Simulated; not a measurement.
# Charge state 0 of I_N in GaN (P6_3mc), part 2 of 2

Aim: the structure, spin and electronic states of I_N in GaN (P6_3mc) with charge 0. The model is a cell of 72 host atoms with 1 N taken out and 1 I put in.

Plane-wave PAW DFT, r2SCAN; relaxation and single points of a defect supercell.

So far: The structure; Geometry, r2SCAN.

### Step 2. Geometry, r2SCAN (continued)

Level of this step: plane-wave PAW DFT, r2SCAN; relaxation of all atoms of a defect supercell; PAW set soft_1.

Relaxation path:

| step | energy less that of the first step (eV) | largest force component (eV/Å) |
| --- | --- | --- |
| 1 | 0.0000 | 21.9008 |
| 2 | -11.7230 | 10.8052 |
| 3 | -18.4167 | 4.6274 |
| 4 | -20.6751 | 1.3612 |
| 5 | -21.0930 | 0.5229 |
| 6 | -21.3298 | 0.8274 |
| 7 | -21.4402 | 0.5136 |
| 8 | -21.4518 | 1.0040 |
| 9 | -21.5312 | 0.1579 |
| 10 | -21.5390 | 0.0969 |
| 11 | -21.5408 | 0.0414 |
| 12 | -21.5414 | 0.0181 |

The atoms that moved most (Å, from the sites as typed, ahead of the random displacement, the mean shift of all atoms taken out):

| atom | dx | dy | dz | length |
| --- | --- | --- | --- | --- |
| Ga34 | -0.706 | 0.406 | 0.308 | 0.871 |
| Ga33 | 0.013 | -0.008 | -0.579 | 0.579 |
| Ga26 | 0.028 | -0.431 | 0.168 | 0.464 |
| Ga58 | 0.388 | 0.190 | 0.168 | 0.463 |
| N40 | 0.017 | -0.013 | 0.160 | 0.161 |
| N11 | -0.028 | -0.109 | -0.115 | 0.161 |
| I35 | -0.139 | 0.081 | -0.001 | 0.161 |
| N43 | 0.078 | 0.078 | -0.113 | 0.158 |

The largest force component ends at 0.0181 eV/Å, within the tolerance of 0.02 eV/Å. The energy fell by 21.54 eV, counted from the randomly displaced start.

Neighbours of I35 at the end:

| atom | distance (Å) |
| --- | --- |
| Ga58 | 2.489 |
| Ga26 | 2.490 |
| Ga33 | 2.537 |
| Ga34 | 2.666 |
| N43 | 3.081 |
| N11 | 3.081 |
| N40 | 3.212 |
| N36 | 3.215 |
| N67 | 3.218 |
| N3 | 3.218 |
| Ga37 | 3.256 |

### Step 3. Single point

The relaxed structure is kept and the sampling changed to a 2×2×2 shifted mesh. This run also reports how far each state near the gap is spread.

The sampling is now a 2×2×2 shifted mesh.

q0.point/input.yaml

```yaml
crystal:
  checkpoint: "../q0.relax.run"
  host: checkpoint
basis:
  ecutwfc: 500
  xc_grid: 2
hamiltonian:
  xc: r2scan
  pseudopotentials: { kind: paw, paw: { folder: soft_1 } }
kpoints:
  mp_grid: { grid: [2, 2, 2], shift: [0.5, 0.5, 0.5] }
scf:
  occupations: { method: fermi_dirac, width: 0.01 }
  max_iter: 60
output:
  forces: true
  eigenvalues: true
  charged_corrections:
    epsilon: [5.83, 5.83, 6.02]
    static_epsilon: [10.1, 10.1, 11.19]
    defect_position: [0.555556, 0.444444, 0.437947]
  eigenstates: { localisation: true }
  populations: true
  band_densities: [{ bands: [v1, v1] }, { bands: [c1, c1] }]
  write_density: true
  write_potential: true
  volumetric_format: npy
checkpoint:
  read: "../q0.relax.run"
  write: "../q0.point.run"
  compress: false
  write_wavefunctions: false
  write_every: 100000
```

On the command line:

```sh
$ dft run input.yaml --threads 4 --pin off --max-ram 15073MiB --backend cpu --events-out ev --progress --plain --runs-dir out
```

Numbers of over 12 decimals in the logs are rounded to 6 here.

The program printed:

```text
[...]
crystal.checkpoint: the structure is that of <dir>, a `relax` run, at its step 12: its result, under r2scan at a charge of 0 e; 72 atoms read, 0 with a starting moment; crystal.structure_sha256 for this input is
[...]
Crystal: 72 atoms, lattice volume = 818.845 Å³
Basis set: ecut = 500 eV, 20899 PW (Γ), exchange–correlation on 144×144×160 points (8 copies of the dense FFT grid, shifted against one another)
Bands: 402, of which v1, the nominal top of the filled ones, is band 330 counted from 1 (329 counted from 0)
Symmetry: 1 space group operations
[...]
k-points: 4 of 8 (time reversal used)
[...]
Stability of the state it starts from, as read at its close in the unpolarized treatment: not read negative (Ritz values of 1 − χ₀K, real part plus size of imaginary part, from 1.0 to 1.6, by its mixing steps under no symmetry)
[...]
SCF iter   8: F=-157483.940094 eV  HF=-157483.940094 eV  |F-HF|=3.96e-9  |Δ(HF+E_count)|=   1.71e-8  Δρ=1.82e-6  dr2=1.68e-8  dr2_τ=9.85e-10  ethr=1.52e-11  ⟨swp⟩=12.8  Hψ=13195  notcnv=0
SCF 1 converged in 8 iterations: F = -157483.940094 eV  dr2 = 1.68e-8
[...]
SCF converged after 8 iterations
Free energy (F): -157483.940094 eV
[...]
Internal energy: -157483.940094 eV  (E = F + TS)
E sigma→0 (E₀):  -157483.940094 eV
Fermi energy:    13.017620 eV
[...]
--- Forces (eV/Å), atoms counted from 1 ---
  atom   1  Ga    -0.01975439    -0.00212666    -0.00828016
  atom   2  Ga    -0.00187948    -0.07315084     0.03523243
  atom   3  N      0.04214281    -0.04517448     0.01302716
  [... 7 atoms left out ...]
  atom  11  N     -0.07043803     0.18805288     0.15451225
  [... 14 atoms left out ...]
  atom  26  Ga     0.01396902    -0.01112951     0.02355428
  [... 6 atoms left out ...]
  atom  33  Ga    -0.00447579    -0.00891579    -0.02846959
  atom  34  Ga     0.26397806    -0.13501967    -0.01572828
  atom  35  I     -0.07933507     0.03865093    -0.01358219
  [... 1 atom left out ...]
  atom  37  Ga     0.02966805     0.00525644     0.01870575
  [... 5 atoms left out ...]
  atom  43  N     -0.18465531    -0.02835049     0.14843946
  [... 14 atoms left out ...]
  atom  58  Ga     0.03184559    -0.00562742     0.02454904
  [... 8 atoms left out ...]
  atom  67  N      0.03592274    -0.00488573    -0.00333759
  [... 5 atoms left out ...]
  max |Σ_I F_I| component: 1.78e-3 eV/Å
--- Band table (eV) ---
[...]
[... further k-points left out ...]
--- Löwdin populations: 72 sites ---
  site symbol       q [e]
     0     Ga     12.1447
     1     Ga     12.1571
     2      N      5.8250
  [... 7 atoms left out ...]
    10      N      5.8444
  [... 14 atoms left out ...]
    25     Ga     12.3094
  [... 6 atoms left out ...]
    32     Ga     12.2839
    33     Ga     12.6081
    34      I     16.3926
  [... 1 atom left out ...]
    36     Ga     12.1886
  [... 5 atoms left out ...]
    42      N      5.8440
  [... 14 atoms left out ...]
    57     Ga     12.3100
  [... 8 atoms left out ...]
    66      N      5.8251
  [... 5 atoms left out ...]
  spilling = 0.001840 (of n_electrons = 660.000000)
--- Band densities, each state counted as filled ---
  window                                       electrons  max residual (eV)  cut levels
  bands: [v1, v1]                               2.000000             1.2e-9           0
  bands: [c1, c1]                               2.000000             6.5e-5           0
```

The job ended after 3.9 min (4 threads of Arm Neoverse V1, shared host; peak memory 7.3 GiB).

Under r2SCAN at a 2×2×2 shifted mesh the largest force component on this structure is 0.26 eV/Å, so it isn't at rest in these settings.

States next to the filling edge at the first k-point, on the run's own zero (eigenstates.tsv). The participation number counts the atoms that a state is spread over, of 72; bands count from 0.

| spin | band | energy (eV) | occupation | participation | largest share on | share |
| --- | --- | --- | --- | --- | --- | --- |
| both | 324 | 9.333 | 2.00 | 39.1 | N40 | 0.05 |
| both | 325 | 9.416 | 2.00 | 40.6 | N11 | 0.05 |
| both | 326 | 9.453 | 2.00 | 31.2 | N43 | 0.09 |
| both | 327 | 9.592 | 2.00 | 42.5 | N40 | 0.04 |
| both | 328 | 9.782 | 2.00 | 15.8 | N11 | 0.14 |
| both | 329 | 12.695 | 2.00 | 11.0 | Ga34 | 0.23 |
| both | 330 | 13.849 | 0.00 | 64.8 | Ga58 | 0.03 |
| both | 331 | 14.267 | 0.00 | 36.6 | Ga26 | 0.09 |
| both | 332 | 14.494 | 0.00 | 48.6 | Ga26 | 0.06 |
| both | 333 | 14.635 | 0.00 | 54.9 | Ga33 | 0.04 |
| both | 334 | 14.742 | 0.00 | 60.1 | I35 | 0.03 |

Under r2SCAN at the first k-point of a 2×2×2 shifted mesh, the highest filled state is spread over 11 of 72 atoms, and the lowest empty one, 1.15 eV above it, is spread over 65 of 72 atoms.

Löwdin populations of the atoms near the centre, and their excess over far atoms of the same element, which can also hold differences between inequivalent host sites (the log counts sites from 0):

| atom | distance from the centre (Å) | electrons | excess |
| --- | --- | --- | --- |
| I35 | 0.16 | 16.393 | - |
| Ga26 | 2.41 | 12.309 | 0.149 |
| Ga58 | 2.41 | 12.310 | 0.150 |
| Ga33 | 2.53 | 12.284 | 0.124 |
| Ga34 | 2.82 | 12.608 | 0.448 |
| N3 | 3.21 | 5.825 | 0.000 |
| N67 | 3.22 | 5.825 | 0.001 |
| N11 | 3.22 | 5.844 | 0.020 |

Smooth density of the highest filled band in the ac plane at fractional y = 0.444, through the centre, with atoms of Ga and N and I within 0.45 Å of it.

Ten even steps from '0' (-0.01 Å⁻³) to '9' (0.19 Å⁻³), each cell a mean:
```
000000000000000000000000000
000000000000012100000000110
000000000000001100000000100
000000000000000000000000000
000000000001110000000000000
100000000001110000000000001
000000000000110000000000001
000000000000000000000000000
000000000000000000000000000
000000000000000000000000000
000000000000000000000000000
000001110000000000000000000
000028941000000000000000000
000027931000000000000000000
000001100000000000000000000
000000000000000000000000000
000000000000000000000000000
000000000000000000000000000
000000000000000000000000000
000000000000000000000000000
000000000000000000000000000
000000000000000000000000000
000000000000000000000000000
000000000000000000000000000
```
Columns run along a (9.5 Å), rows up along c (10.4 Å). Atoms in or near the plane, at fractional coordinates: Ga at (0.22, 0.24), N at (0.21, 0.43), Ga at (0.22, 0.75), N at (0.22, 0.94), Ga at (0.56, 0.19), I at (0.55, 0.44), Ga at (0.56, 0.75), N at (0.56, 0.94), Ga at (0.89, 0.25), N at (0.90, 0.44), Ga at (0.89, 0.76), N at (0.89, 0.94).

Smooth density of the lowest empty band in the ac plane at fractional y = 0.444, through the centre, with atoms of Ga and N and I within 0.45 Å of it.

Ten even steps from '_' (-1.37 × 1e-2 Å⁻³) to '@' (3.90 × 1e-2 Å⁻³), each cell a mean:
```
::::::::--++++--::::--::::--++%%**--::::::::--++**==::
::::::::==****==::::::::::--++%%##--::::::::--**++--::
::::::::--------::::::::::::--==--::::--::::::------::
::::::::::::::::::::::::::::::::------------::::::::::
::::::----::::::::::::::::--------====--------::::::::
::::::----....::::::::::::::::__::==--------::::::::::
::::::----::::::::::::::::::::::------::::::::::::::::
::::::::--------::::::::::::::----::::::::::::::::::::
::::::::::::::::::::::::::::::::::::::::::::::::::::::
::::::::::::::::::::::::::::::::::::::::::::--::::::::
::::::::::::::::::::::::::::::::::::::::::::::::::::::
::::::::::----::::::::::::::::::::::::::::::::------::
::::::::--++**==::::::::::::::::::::::::::::--##@@**--
::::::::--****==::::::::::::::::::::::::::::--##%%**--
::::::::--====--::::::::::::::::::::::::::::::--==--::
::::::::::::::::::::::::::::::::::::::::::::--::::::::
::::::::::::::::::::::::::::::::::::::::--------------
::::::::::::::::::::::::::::::----::::::::----..__::--
::::::::::::::::::::::::::--::..::--::::::::--::::::::
::::::::::----::::::::::::--::..::--::::::::::------::
::::::::::----::::::::::::----------::::::::::::::::::
::::::::::::::::::::::::--------------::::::::::::::::
------::::::::::::::::--------::::::----::::::::::::::
::----::::::--::::::----::::------::::--::::::----::::
```
Columns run along a (9.5 Å), rows up along c (10.4 Å). Atoms in or near the plane, at fractional coordinates: Ga at (0.22, 0.24), N at (0.21, 0.43), Ga at (0.22, 0.75), N at (0.22, 0.94), Ga at (0.56, 0.19), I at (0.55, 0.44), Ga at (0.56, 0.75), N at (0.56, 0.94), Ga at (0.89, 0.25), N at (0.90, 0.44), Ga at (0.89, 0.76), N at (0.89, 0.94).

Valence density in the ac plane at fractional y = 0.444, through the centre, with atoms of Ga and N and I within 0.45 Å of it. It is the smooth field of the valence electrons, not physical close to the nuclei.

Ten steps, logarithmic in the rise over the least value, from '_' (0 e/Å³) to '@' (33 e/Å³), each cell a mean:
```
........--======::........--==++==::........--==++==::
..____..--++++==::..____..--==++==::..____..--==++==::
______..::--==--..________::------..________::--==--..
________..::::..__________..::::....________..::::::..
________::++++--..________::==++--..________::++**==..
........==@@@@**::........--%%@@##::..__....--%%@@##::
........--##%%++::........--##%%++::........::**##++::
..........::::..............::::................::....
__..__________________________________________________
______________________________________________________
__________________________........____________________
..__........::....______..::----::..______....::::::..
........--====--::____..::++####++::..____..::======--
..____..--++++==::____..--**####**::..____..::==++==--
______..::====--..____..::==**++==..________..--==--::
________..::::::..______..::::::....________..::::::..
________..====--..________........__________..==++==..
..____..--%%@@**::________..::--::..______..--%%@@##::
........--##%%**::........--##%%**::........::**%%**::
..........::--::..........--%%@@##::..........::::::..
__....____________..........====--........____________
____________________________....______________________
______________________________..______________________
..........::::::............::--::............::::::..
```
Columns run along a (9.5 Å), rows up along c (10.4 Å). Atoms in or near the plane, at fractional coordinates: Ga at (0.22, 0.24), N at (0.21, 0.43), Ga at (0.22, 0.75), N at (0.22, 0.94), Ga at (0.56, 0.19), I at (0.55, 0.44), Ga at (0.56, 0.75), N at (0.56, 0.94), Ga at (0.89, 0.25), N at (0.90, 0.44), Ga at (0.89, 0.76), N at (0.89, 0.94).

From the caveats of place-levels on the r2SCAN run of this state at a 2×2×2 shifted mesh, each cut to its opening words:

- charge 0: a band-filling correction moves a carrier to the host's band edge, which changes its energy by -0.127 eV
- charge 0: its alignment with the host at atomic sites is doubtful: the mean over the far sites moves by +0.0607 eV from their farther parts to their nearer, more than [...]

### Step 4. What came out

```
charge                                                                 : 0
total moment                                                           : none, the run has no spin polarisation
energy gained in the first finished relaxation of this state as set up : 21.54 eV, from the randomly displaced start
largest displacement from the ideal sites                              : 0.87 Å
neighbours of I35                                                      : Ga 2.49, Ga 2.49, Ga 2.54, Ga 2.67, N 3.08, N 3.08 Å
move of I35 off its site                                               : 0.16 Å
highest filled state at the first k-point                              : spread over 11 of 72 atoms
lowest empty state at the first k-point                                : 1.15 eV above it, spread over 65 of 72 atoms
```

At charge 0 the cell relaxes by 21.54 eV from its start (a figure that depends in part on that start) in its first finished relaxation; after the last one (r2SCAN) atoms stand up to 0.87 Å from the ideal sites; at the first k-point the highest filled state is spread over 11 of 72 atoms and the lowest empty one lies 1.15 eV above it. place-levels (r2SCAN) holds charge 0 at 0 μB, and puts (+1/0) at 2.91 eV (with band filling) (no change of the lowest state) and (0/−1) at 2.87 eV (with band filling) (no change of the lowest state) above the valence top, with a gap of 2.35 eV. The energy fell by 21.541 eV from the randomly displaced start; against the sites as typed, Ga34 ends farthest off, by 0.87 Å, once the mean shift is taken out. Under r2SCAN at a 2×2×2 shifted mesh, the place-levels run that reads this state adds a band-filling term of -0.13 eV, which it does where it finds carriers beyond a band edge of the host. Limits: r2SCAN makes the gap too small and tends to spread out bound carriers; spin–orbit coupling, which can matter with heavy atoms, is left out; force components of up to 0.26 eV/Å remain in a run at the final settings.

[Logs are printed without paths, hosts, clocks, repeated set-up lines and the standing remarks that a program may print on its own settings, such as how far it seeks lower states.]

[Hosts, paths, dates, database ids (printed as entryN), source tags and the programs' standing remarks are cut or masked in the printed files.]

[A defect's name tells the site on which it was built; relaxed atoms can leave that site.]

[For some hosts the program warned that the k-mesh of the response run may be too coarse for force constants and the static dielectric constant; such warnings are not shown here.]
